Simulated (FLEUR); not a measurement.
# Magnetic state of CeTe from several starts

Aim: find out whether CeTe carries moments, and which collinear order costs least.

Program: FLEUR MaX-R8.1. Level of theory: PBE with U = 6 eV on Ce f; all-electron FLAPW, Dirac cores, scalar-relativistic bands. Results are calculated unless marked as measured.

Most raw output is cut from this account.

### 1. Starting point

The structure is cubic, space group Fm-3m (No. 225). The conventional cell has a = 6.346 Å, b = 6.346 Å, c = 6.346 Å, α = 90.00°, β = 90.00°, γ = 90.00°. Nearest to Ce lie 6 Te at 3.17 Å. Nearest to Te lie 6 Ce at 3.17 Å. Farther neighbours and most contacts between anions are not listed.

Structure file:

```xyz
2
Lattice="0.0000 3.1730 3.1730 3.1730 0.0000 3.1730 3.1730 3.1730 0.0000" Properties=species:S:1:pos:R:3 pbc="T T T"
Ce    0.0000    0.0000    0.0000
Te    3.1730    3.1730    3.1730
```

### 2. Run 1 (ferro +)

The parallel start comes first: it shows whether parallel moments hold. A Hubbard U acts on the open shell, since semilocal functionals spread its electrons too much.

The file n_mmp_mat seeds the f occupations with whole cubic orbitals by Hund's first rule, so that the U acts from the first pass. inpgen writes inp.xml from crystal.txt; cutoffs, mixing, functional, smearing and local orbitals are then set in the file. The k list default-1 (kpts.xml, not shown) is a Γ-centred 6×6×6 mesh; where the ranks do not divide the number of points, some are split in two of half the weight.

Contents of inp.xml:

```
<?xml version="1.0" encoding="UTF-8" standalone="no"?>
<fleurInput fleurInputVersion="0.39">
   <comment>
      CeTe
   </comment>
   <calculationSetup>
      <cutoffs Kmax="3.6" Gmax="10.8" GmaxXC="10.8" numbands="0"/>
      <scfLoop itmax="130" minDistance="0.0001" maxIterBroyd="15" imix="Anderson" alpha="0.05" precondParam="0.0" spinf="2.0" sdNocoIR="T"/>
      <coreElectrons ctail="T" frcor="F" kcrel="0" coretail_lmax="0"/>
      <xcFunctional name="pbe" relativisticCorrections="F"/>
      <magnetism jspins="2"/>
      <soc l_soc="F" theta="0.0" phi="0.0" spav="F"/>
      <expertModes spex="0" secvar="F"/>
      <geometryOptimization l_f="F" forcealpha="1.0" forcemix="BFGS" epsdisp="0.00001" epsforce="0.00001"/>
      <ldaU l_linMix="F" mixParam="0.05" spinf="1.0"/>
   </calculationSetup>
   <cell>
      <bzIntegration valenceElectrons="28.0" mode="hist" fermiSmearingEnergy="0.00110248">
         <kPointListSelection listName="default-1"/>
         <xi:include xmlns:xi="http://www.w3.org/2001/XInclude" href="kpts.xml"> </xi:include>
      </bzIntegration>
      <xi:include xmlns:xi="http://www.w3.org/2001/XInclude" href="sym.xml"> </xi:include>
      <bulkLattice scale="1.0">
         <bravaisMatrix>
            <row-1>    0.0000000000000000     5.9961009933557996     5.9961009933557996</row-1>
            <row-2>    5.9961009933557996     0.0000000000000000     5.9961009933557996</row-2>
            <row-3>    5.9961009933557996     5.9961009933557996     0.0000000000000000</row-3>
         </bravaisMatrix>
      </bulkLattice>
   </cell>
   <atomSpecies>
      <species name="Cerium (Ce1.000" element="Ce" atomicNumber="58">
         <mtSphere radius="2.8" gridPoints="925" logIncrement="0.014"/>
         <atomicCutoffs lmax="10" lnonsphr="8"/>
         <electronConfig flipSpins="F">
            <coreConfig>(1s1/2) (2s1/2) (2p1/2) (2p3/2) (3s1/2) (3p1/2) (3p3/2) (4s1/2) (3d3/2) (3d5/2) (4p1/2) (4p3/2) (4d3/2) (4d5/2)</coreConfig>
            <valenceConfig>(5s1/2) (5p1/2) (5p3/2) (6s1/2) (5d3/2) (5d5/2) (4f5/2) (4f7/2)</valenceConfig>
            <stateOccupation state="(5d3/2)" spinUp="0.2" spinDown="0.2"/>
            <stateOccupation state="(5d5/2)" spinUp="0.3" spinDown="0.3"/>
            <stateOccupation state="(4f5/2)" spinUp="0.4285714285714" spinDown="0.0"/>
            <stateOccupation state="(4f7/2)" spinUp="0.5714285714286" spinDown="0.0"/>
         </electronConfig>
         <energyParameters s="6" p="6" d="5" f="4"/>
         <ldaU l="3" U="6.0" J="0.0" l_amf="F"/>
         <lo type="SCLO" l="0" n="5" eDeriv="0"/>
         <lo type="SCLO" l="1" n="5" eDeriv="0"/>
      </species>
      <species name="Tellurium (Te)" element="Te" atomicNumber="52">
         <mtSphere radius="2.8" gridPoints="925" logIncrement="0.014"/>
         <atomicCutoffs lmax="10" lnonsphr="8"/>
         <electronConfig flipSpins="F">
            <coreConfig>(1s1/2) (2s1/2) (2p1/2) (2p3/2) (3s1/2) (3p1/2) (3p3/2) (4s1/2) (3d3/2) (3d5/2) (4p1/2) (4p3/2)</coreConfig>
            <valenceConfig>(5s1/2) (4d3/2) (4d5/2) (5p1/2) (5p3/2)</valenceConfig>
            <stateOccupation state="(5p1/2)" spinUp="0.666667" spinDown="0.666667"/>
            <stateOccupation state="(5p3/2)" spinUp="1.333333" spinDown="1.333333"/>
         </electronConfig>
         <energyParameters s="5" p="5" d="5" f="4"/>
         <lo type="SCLO" l="2" n="4" eDeriv="0"/>
      </species>
   </atomSpecies>
   <atomGroups>
      <atomGroup species="Cerium (Ce1.000">
         <relPos label="                   1">.0000000000 .0000000000 .0000000000</relPos>
         <force calculate="T" relaxXYZ="TTT"/>
      </atomGroup>
      <atomGroup species="Tellurium (Te)">
         <relPos label="                   2">1.000/2.000 1.000/2.000 1.000/2.000</relPos>
         <force calculate="T" relaxXYZ="TTT"/>
      </atomGroup>
   </atomGroups>
   <output dos="F" band="F" slice="F">
      <bandDOS minEnergy="-.5*Htr" maxEnergy="0.5*Htr" sigma="0.015" storeEVData="T"/>
      <plotting iplot="0" polar="F">
         <plot TwoD="T" vec1="  1.0  0.0  0.0" vec2="  0.0  1.0  0.0" vec3="  0.0  0.0  1.0" zero="  0.0  0.0  0.0" file="plot"/>
      </plotting>
      <moessbauerParams electricFieldGradient="F" isomerShift="F" coreHyperfine="F" valenceHyperfine="F"/>
   </output>
</fleurInput>
```

Contents of crystal.txt:

```
CeTe
&input film=F cartesian=F /
0.00000000000  3.17300000000  3.17300000000
3.17300000000  0.00000000000  3.17300000000
3.17300000000  3.17300000000  0.00000000000
1.8897261246
1.0 1.0 1.0

2
58 0.00000000000  0.00000000000  0.00000000000 : 1.000
52 0.50000000000  0.50000000000  0.50000000000

&kpt div1=6 div2=6 div3=6 gamma=T /
```

Run with:

```bash
> OMP_NUM_THREADS=1 inpgen -f crystal.txt > inpgen.log  # inp.xml is then edited as shown
> OMP_NUM_THREADS=1 mpirun -n 4 fleur_MPI > fleur.log
```

The job ended after 12 s (4 MPI ranks of Intel Xeon Platinum 8488C (Sapphire Rapids), shared host; peak memory 0.27 GiB).

Numbers from this step:

* free energy: -426194.5762 eV
* program's band gap on this mesh (in a metal only a level spacing): 0 eV
* magnetization: 1.050 μB
* final state: ferromagnetic
* largest moment: 1.021 μB

After 14 cycles the largest moment stands at 1.02 μB.

### 3. Order 2, typed as antiferro q=(0,1/2,1/2) +-

Reversing part of the moments tests the sign of the couplings between them.

This order needs a doubled cell of 4 atoms. The mesh is halved along the doubled vector, so that both cells sample the same points. The k list default-1 (kpts.xml, not shown) is a Γ-centred 6×3×6 mesh.

inp.xml, as its differences from that of step 2:

```diff
@@ -17,3 +17,3 @@
    <cell>
-      <bzIntegration valenceElectrons="28.0" mode="hist" fermiSmearingEnergy="0.00110248">
+      <bzIntegration valenceElectrons="56.0" mode="hist" fermiSmearingEnergy="0.00110248">
          <kPointListSelection listName="default-1"/>
@@ -25,4 +25,4 @@
             <row-1>    0.0000000000000000     5.9961009933557996     5.9961009933557996</row-1>
-            <row-2>    5.9961009933557996     0.0000000000000000     5.9961009933557996</row-2>
-            <row-3>    5.9961009933557996     5.9961009933557996     0.0000000000000000</row-3>
+            <row-2>   11.9922019867115992     0.0000000000000000    11.9922019867115992</row-2>
+            <row-3>   11.9922019867115992     5.9961009933557996     5.9961009933557996</row-3>
          </bravaisMatrix>
@@ -41,2 +41,18 @@
             <stateOccupation state="(4f7/2)" spinUp="0.5714285714286" spinDown="0.0"/>
+         </electronConfig>
+         <energyParameters s="6" p="6" d="5" f="4"/>
+         <ldaU l="3" U="6.0" J="0.0" l_amf="F"/>
+         <lo type="SCLO" l="0" n="5" eDeriv="0"/>
+         <lo type="SCLO" l="1" n="5" eDeriv="0"/>
+      </species>
+      <species name="Cerium (Ce-1.000" element="Ce" atomicNumber="58">
+         <mtSphere radius="2.8" gridPoints="925" logIncrement="0.014"/>
+         <atomicCutoffs lmax="10" lnonsphr="8"/>
+         <electronConfig flipSpins="F">
+            <coreConfig>(1s1/2) (2s1/2) (2p1/2) (2p3/2) (3s1/2) (3p1/2) (3p3/2) (4s1/2) (3d3/2) (3d5/2) (4p1/2) (4p3/2) (4d3/2) (4d5/2)</coreConfig>
+            <valenceConfig>(5s1/2) (5p1/2) (5p3/2) (6s1/2) (5d3/2) (5d5/2) (4f5/2) (4f7/2)</valenceConfig>
+            <stateOccupation state="(5d3/2)" spinUp="0.2" spinDown="0.2"/>
+            <stateOccupation state="(5d5/2)" spinUp="0.3" spinDown="0.3"/>
+            <stateOccupation state="(4f5/2)" spinUp="0.0" spinDown="0.4285714285714"/>
+            <stateOccupation state="(4f7/2)" spinUp="0.0" spinDown="0.5714285714286"/>
          </electronConfig>
@@ -65,4 +81,12 @@
       </atomGroup>
+      <atomGroup species="Cerium (Ce-1.000">
+         <relPos label="                   2">.0000000000 1.000/2.000 .0000000000</relPos>
+         <force calculate="T" relaxXYZ="TTT"/>
+      </atomGroup>
       <atomGroup species="Tellurium (Te)">
-         <relPos label="                   2">1.000/2.000 1.000/2.000 1.000/2.000</relPos>
+         <relPos label="                   3">1.000/2.000 .0000000000 1.000/2.000</relPos>
+         <force calculate="T" relaxXYZ="TTT"/>
+      </atomGroup>
+      <atomGroup species="Tellurium (Te)">
+         <relPos label="                   4">1.000/2.000 1.000/2.000 1.000/2.000</relPos>
          <force calculate="T" relaxXYZ="TTT"/>
```

Contents of crystal.txt:

```
CeTe
&input film=F cartesian=F /
0.00000000000  3.17300000000  3.17300000000
6.34600000000  0.00000000000  6.34600000000
6.34600000000  3.17300000000  3.17300000000
1.8897261246
1.0 1.0 1.0

4
58 0.00000000000  0.00000000000  0.00000000000 : 1.000
58 0.00000000000  0.50000000000  0.00000000000 : -1.000
52 0.50000000000  0.00000000000  0.50000000000
52 0.50000000000  0.50000000000  0.50000000000

&kpt div1=6 div2=3 div3=6 gamma=T /
```

Wall time 71 s (4 MPI ranks); peak memory 0.54 GiB; 4.7 min of CPU time.

Spin moment in the muffin-tin sphere by atom:

```
atom  spin moment in the muffin-tin sphere (μB)
 Ce1                                       1.04
 Ce2                                      -1.04
 Te3                                       0.00
 Te4                                       0.00
```

Read from the output:

| Item | Value |
| --- | --- |
| free energy | -852389.1561 eV |
| program's band gap on this mesh (in a metal only a level spacing) | 0 eV |
| magnetization | 0 μB |
| final state | antiferromagnetic |

It lies 1.81 meV a seeded atom under the first start, and its largest moment is 1.04 μB against 1.02 μB.

### 4. Order 3, typed as antiferro q=(0,0,1/2) +-

An opposed order shows whether neighbours prefer unlike signs.

This order needs a doubled cell of 4 atoms. The mesh is halved along the doubled vector, so that both cells sample the same points. The k list default-1 (kpts.xml, not shown) is a Γ-centred 6×6×3 mesh.

inp.xml, as its differences from that of step 3:

```diff
@@ -25,4 +25,4 @@
             <row-1>    0.0000000000000000     5.9961009933557996     5.9961009933557996</row-1>
-            <row-2>   11.9922019867115992     0.0000000000000000    11.9922019867115992</row-2>
-            <row-3>   11.9922019867115992     5.9961009933557996     5.9961009933557996</row-3>
+            <row-2>    5.9961009933557996     0.0000000000000000     5.9961009933557996</row-2>
+            <row-3>   11.9922019867115992    11.9922019867115992     0.0000000000000000</row-3>
          </bravaisMatrix>
@@ -82,3 +82,3 @@
       <atomGroup species="Cerium (Ce-1.000">
-         <relPos label="                   2">.0000000000 1.000/2.000 .0000000000</relPos>
+         <relPos label="                   2">.0000000000 .0000000000 1.000/2.000</relPos>
          <force calculate="T" relaxXYZ="TTT"/>
@@ -86,7 +86,4 @@
       <atomGroup species="Tellurium (Te)">
-         <relPos label="                   3">1.000/2.000 .0000000000 1.000/2.000</relPos>
-         <force calculate="T" relaxXYZ="TTT"/>
-      </atomGroup>
-      <atomGroup species="Tellurium (Te)">
-         <relPos label="                   4">1.000/2.000 1.000/2.000 1.000/2.000</relPos>
+         <relPos label="                   3">1.000/2.000 1.000/2.000 1.000/4.000</relPos>
+         <relPos label="                   4">1.000/2.000 1.000/2.000 -1.000/4.000</relPos>
          <force calculate="T" relaxXYZ="TTT"/>
```

Contents of crystal.txt:

```
CeTe
&input film=F cartesian=F /
0.00000000000  3.17300000000  3.17300000000
3.17300000000  0.00000000000  3.17300000000
6.34600000000  6.34600000000  0.00000000000
1.8897261246
1.0 1.0 1.0

4
58 0.00000000000  0.00000000000  0.00000000000 : 1.000
58 0.00000000000  0.00000000000  0.50000000000 : -1.000
52 0.50000000000  0.50000000000  0.25000000000
52 0.50000000000  0.50000000000  0.75000000000

&kpt div1=6 div2=6 div3=3 gamma=T /
```

Wall time 1.8 min (4 MPI ranks); peak memory 0.56 GiB.

Spin moment in the muffin-tin sphere by atom:

```
atom  spin moment in the muffin-tin sphere (μB)
 Ce1                                       1.05
 Ce2                                      -1.05
 Te3                                       0.00
 Te4                                       0.00
```

Read from the output:

| Property | Result |
| --- | --- |
| free energy | -852389.1582 eV |
| program's band gap on this mesh (in a metal only a level spacing) | 2.44e-7 eV |
| magnetization | 0 μB |
| final state | antiferromagnetic |

It lies 2.89 meV a seeded atom under the first start, and its largest moment is 1.05 μB against 1.02 μB.

### 5. Another try

An input with a fault is tried, to see how the program answers.

inp.xml, as its differences from that of step 2:

```diff
@@ -7,3 +7,3 @@
       <cutoffs Kmax="3.6" Gmax="10.8" GmaxXC="10.8" numbands="0"/>
-      <scfLoop itmax="130" minDistance="0.0001" maxIterBroyd="15" imix="Anderson" alpha="0.05" precondParam="0.0" spinf="2.0" sdNocoIR="T"/>
+      <scfLoop itmax="50" minDistance="0.0001" maxIterBroyd="15" imix="Anderson" alpha="0.05" precondParam="0.0" spinf="2.0" sdNocoIR="T"/>
       <coreElectrons ctail="T" frcor="F" kcrel="0" coretail_lmax="0"/>
```

crystal.txt, as its differences from that of step 2:

```diff
@@ -12,2 +12,2 @@
 
-&kpt div1=6 div2=6 div3=6 gamma=T /
+&kpt div1=1 div2=1 div3=1 gamma=T /
```

Run with:

```bash
> OMP_NUM_THREADS=1 inpgen -f crystal.txt > inpgen.log  # inp.xml is then edited as shown
> OMP_NUM_THREADS=4 fleur_MPI > fleur.log
```

The job ended after 12 s (1 MPI rank; peak memory 0.17 GiB).

Convergence was reached, yet the input spoils the result.

The fault in the input: one k-point for a small cell.

Side by side:

```
           quantity    this run   first run  difference
largest moment (μB)      1.4702      1.0211       0.449
 magnetization (μB)           2      1.0496       0.950
   free energy (eV)  -426184.79  -426194.58        9.79
```

The two runs differ clearly in the magnetization: 2 μB against 1.05 μB.

A single point can't sample the zone of a small cell; the mesh must follow the cell's size.

### 6. The states side by side

Free energies are divided by the number of seeded atoms, so that cells of unlike size compare. Wavevectors q in the names are fractions of the primitive cell's reciprocal vectors.

Orders:

```
                     start        final state  typed order kept  energy over the lowest (meV a seeded atom)  largest sphere moment (μB)  net moment (μB a primitive cell)  mesh matched  CPU time (s)
                   ferro +      ferromagnetic               yes                                       2.892                       1.021                              1.05           yes         48.87
antiferro q=(0,1/2,1/2) +-  antiferromagnetic               yes                                       1.078                       1.037                                 0           yes         282.6
  antiferro q=(0,0,1/2) +-  antiferromagnetic               yes                                           0                       1.052                                 0           yes         427.5
```

### 7. Spin–orbit coupling, moments along [001]

Spin–orbit coupling ties the spins to the lattice and lets orbital moments form.

A new self-consistent run of the start antiferro q=(0,0,1/2) +-, with the moments along z. Here n_mmp_mat seeds f states of whole m by Hund's three rules.

inp.xml, as its differences from that of step 2:

```diff
@@ -6,3 +6,3 @@
    <calculationSetup>
-      <cutoffs Kmax="3.6" Gmax="10.8" GmaxXC="10.8" numbands="0"/>
+      <cutoffs Kmax="3.6" Gmax="10.8" GmaxXC="10.8" numbands="136"/>
       <scfLoop itmax="130" minDistance="0.0001" maxIterBroyd="15" imix="Anderson" alpha="0.05" precondParam="0.0" spinf="2.0" sdNocoIR="T"/>
@@ -11,3 +11,3 @@
       <magnetism jspins="2"/>
-      <soc l_soc="F" theta="0.0" phi="0.0" spav="F"/>
+      <soc l_soc="T" theta="0.0" phi="0.0" spav="F"/>
       <expertModes spex="0" secvar="F"/>
@@ -17,3 +17,3 @@
    <cell>
-      <bzIntegration valenceElectrons="28.0" mode="hist" fermiSmearingEnergy="0.00110248">
+      <bzIntegration valenceElectrons="56.0" mode="hist" fermiSmearingEnergy="0.00110248">
          <kPointListSelection listName="default-1"/>
@@ -26,3 +26,3 @@
             <row-2>    5.9961009933557996     0.0000000000000000     5.9961009933557996</row-2>
-            <row-3>    5.9961009933557996     5.9961009933557996     0.0000000000000000</row-3>
+            <row-3>   11.9922019867115992    11.9922019867115992     0.0000000000000000</row-3>
          </bravaisMatrix>
@@ -41,2 +41,18 @@
             <stateOccupation state="(4f7/2)" spinUp="0.5714285714286" spinDown="0.0"/>
+         </electronConfig>
+         <energyParameters s="6" p="6" d="5" f="4"/>
+         <ldaU l="3" U="6.0" J="0.0" l_amf="F"/>
+         <lo type="SCLO" l="0" n="5" eDeriv="0"/>
+         <lo type="SCLO" l="1" n="5" eDeriv="0"/>
+      </species>
+      <species name="Cerium (Ce-1.000" element="Ce" atomicNumber="58">
+         <mtSphere radius="2.8" gridPoints="925" logIncrement="0.014"/>
+         <atomicCutoffs lmax="10" lnonsphr="8"/>
+         <electronConfig flipSpins="F">
+            <coreConfig>(1s1/2) (2s1/2) (2p1/2) (2p3/2) (3s1/2) (3p1/2) (3p3/2) (4s1/2) (3d3/2) (3d5/2) (4p1/2) (4p3/2) (4d3/2) (4d5/2)</coreConfig>
+            <valenceConfig>(5s1/2) (5p1/2) (5p3/2) (6s1/2) (5d3/2) (5d5/2) (4f5/2) (4f7/2)</valenceConfig>
+            <stateOccupation state="(5d3/2)" spinUp="0.2" spinDown="0.2"/>
+            <stateOccupation state="(5d5/2)" spinUp="0.3" spinDown="0.3"/>
+            <stateOccupation state="(4f5/2)" spinUp="0.0" spinDown="0.4285714285714"/>
+            <stateOccupation state="(4f7/2)" spinUp="0.0" spinDown="0.5714285714286"/>
          </electronConfig>
@@ -65,4 +81,9 @@
       </atomGroup>
+      <atomGroup species="Cerium (Ce-1.000">
+         <relPos label="                   2">.0000000000 .0000000000 1.000/2.000</relPos>
+         <force calculate="T" relaxXYZ="TTT"/>
+      </atomGroup>
       <atomGroup species="Tellurium (Te)">
-         <relPos label="                   2">1.000/2.000 1.000/2.000 1.000/2.000</relPos>
+         <relPos label="                   3">1.000/2.000 1.000/2.000 1.000/4.000</relPos>
+         <relPos label="                   4">1.000/2.000 1.000/2.000 -1.000/4.000</relPos>
          <force calculate="T" relaxXYZ="TTT"/>
```

Contents of crystal.txt:

```
CeTe
&input film=F cartesian=F /
0.00000000000  3.17300000000  3.17300000000
3.17300000000  0.00000000000  3.17300000000
6.34600000000  6.34600000000  0.00000000000
1.8897261246
1.0 1.0 1.0

4
58 0.00000000000  0.00000000000  0.00000000000 : 1.000
58 0.00000000000  0.00000000000  0.50000000000 : -1.000
52 0.50000000000  0.50000000000  0.25000000000
52 0.50000000000  0.50000000000  0.75000000000

&soc 0.0000000 0.0000000 /
&kpt div1=6 div2=6 div3=3 gamma=T /
```

Run with:

```bash
> OMP_NUM_THREADS=1 inpgen -f crystal.txt > inpgen.log  # inp.xml is then edited as shown
> OMP_NUM_THREADS=1 mpirun -n 4 fleur_MPI > fleur.log
```

The job ended after 23 min (4 MPI ranks; peak memory 1.1 GiB).

The run was cut off at its time limit.

After 72 cycles the density distance stands at 1.7e-4 me/bohr³, above the threshold of 0.0001.

### 8. What came out

- lowest state found: antiferromagnetic (typed antiferro q=(0,0,1/2) +-)
- largest site spin moment: 1.05 μB
- next finished state: antiferromagnetic, 1.08 meV a seeded atom higher

What this shows: The lowest state found is antiferromagnetic, reached from the start antiferro q=(0,0,1/2) +-, with moments up to 1.05 μB. The two lowest states lie so close that the mesh, the functional or spin–orbit coupling could swap them. The self-consistent run with spin–orbit coupling gave no result. This is the lowest of 3 finished starts, no proof of the ground state. Open f shells have many stationary orbital fillings, so the state need not be the lowest, and spin-only moments miss the orbital part.

[Logs and program files are shortened in this print: banners, set-up blocks, solver, clock and traceback lines can be left out without a mark of their own.]

[Logs are printed without paths, hosts, clocks, repeated set-up lines and the standing remarks that a program may print on its own settings, such as how far it seeks lower states.]

[Hosts, paths, dates, database ids (printed as entryN), source tags and the programs' standing remarks are cut or masked in the printed files.]

[Where a cell is said to come from a database of computed structures, the database is the Materials Project.]
